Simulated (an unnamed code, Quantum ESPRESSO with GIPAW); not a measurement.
# Working through the 17O shielding tensor of ZrO2

A GIPAW calculation (PBEsol, plane-wave PAW, Quantum ESPRESSO with GIPAW in a patched development version; no macroscopic shape term) gives this shielding tensor, in ppm and Cartesian axes, for one O site of ZrO2 (atom 3; bound to Zr4; site symmetry 2mm):

```
   -117.14        0.00        0.00
      0.00     -234.05        0.00
      0.00        0.00     -209.77
```

The cell is the P4_2/nmc form of a database entry, atoms relaxed, static and at 0 K.

**Task.** Find the isotropic shielding, the principal values, span and skew, and the reduced anisotropy and asymmetry.

1. The isotropic value is a third of the trace: (-117.14 − 234.05 − 209.77) / 3 = -187.0 ppm.

2. Line positions depend to first order on the symmetric part alone, (σ + σᵀ)/2, which here differs from the tensor by rounding at most. Less the isotropic value it is

```
     69.85        0.00        0.00
      0.00      -47.06        0.00
      0.00        0.00      -22.78
```

3. For this traceless matrix D, let p = tr(D²)/6 = 1269 and q = det(D)/2 = 37447. With φ = arccos(q / p^(3/2)) / 3 = 11.35°, the eigenvalues are 2√p cos(φ + 120°·m): 69.8, -22.8 and -47.1. So σ11 = -234.1, σ22 = -209.8 and σ33 = -117.1 ppm.

4. Span Ω = σ33 − σ11 = 116.9 ppm. Skew κ = 3(σ_iso − σ22)/Ω = 0.58.

5. In the Haeberlen order, zz is the value farthest from σ_iso (-117.1), yy the nearest (-209.8). The reduced anisotropy is σ_zz − σ_iso = 69.8 ppm and η = (σ_yy − σ_xx)/(σ_zz − σ_iso) = 0.35.

6. From the shielding alone, a static powder pattern of a rigid site is 116.9 ppm wide, with its peak 92.6 ppm from the most shielded edge; the quadrupolar coupling of this nucleus reshapes it and can swamp it.

Wall times in the study that this comes from, which may hold more runs than are used here (PBEsol, ZrO2, 6 atoms, k-mesh 5×5×4, cutoff 55 Ry), all on 4 MPI ranks of Arm Neoverse V1, shared host:

| program | run | wall time |
| --- | --- | --- |
| Quantum ESPRESSO | SCF | 46 s |
| Quantum ESPRESSO's gipaw.x | NMR shieldings | 3.1 min |

Each time is that of one step. Some steps read the files of earlier runs, which need not all be listed here.

[Banner, clock, file and message-heading lines were taken out of the pw.x and gipaw.x logs.]

[Logs are printed without paths, hosts, clocks, repeated set-up lines and the standing remarks that a program may print on its own settings, such as how far it seeks lower states.]

[Hosts, paths, dates, database ids (printed as entryN), source tags and the programs' standing remarks are cut or masked in the printed files.]

[This study's Quantum ESPRESSO runs used a patched development version (8.0dev).]
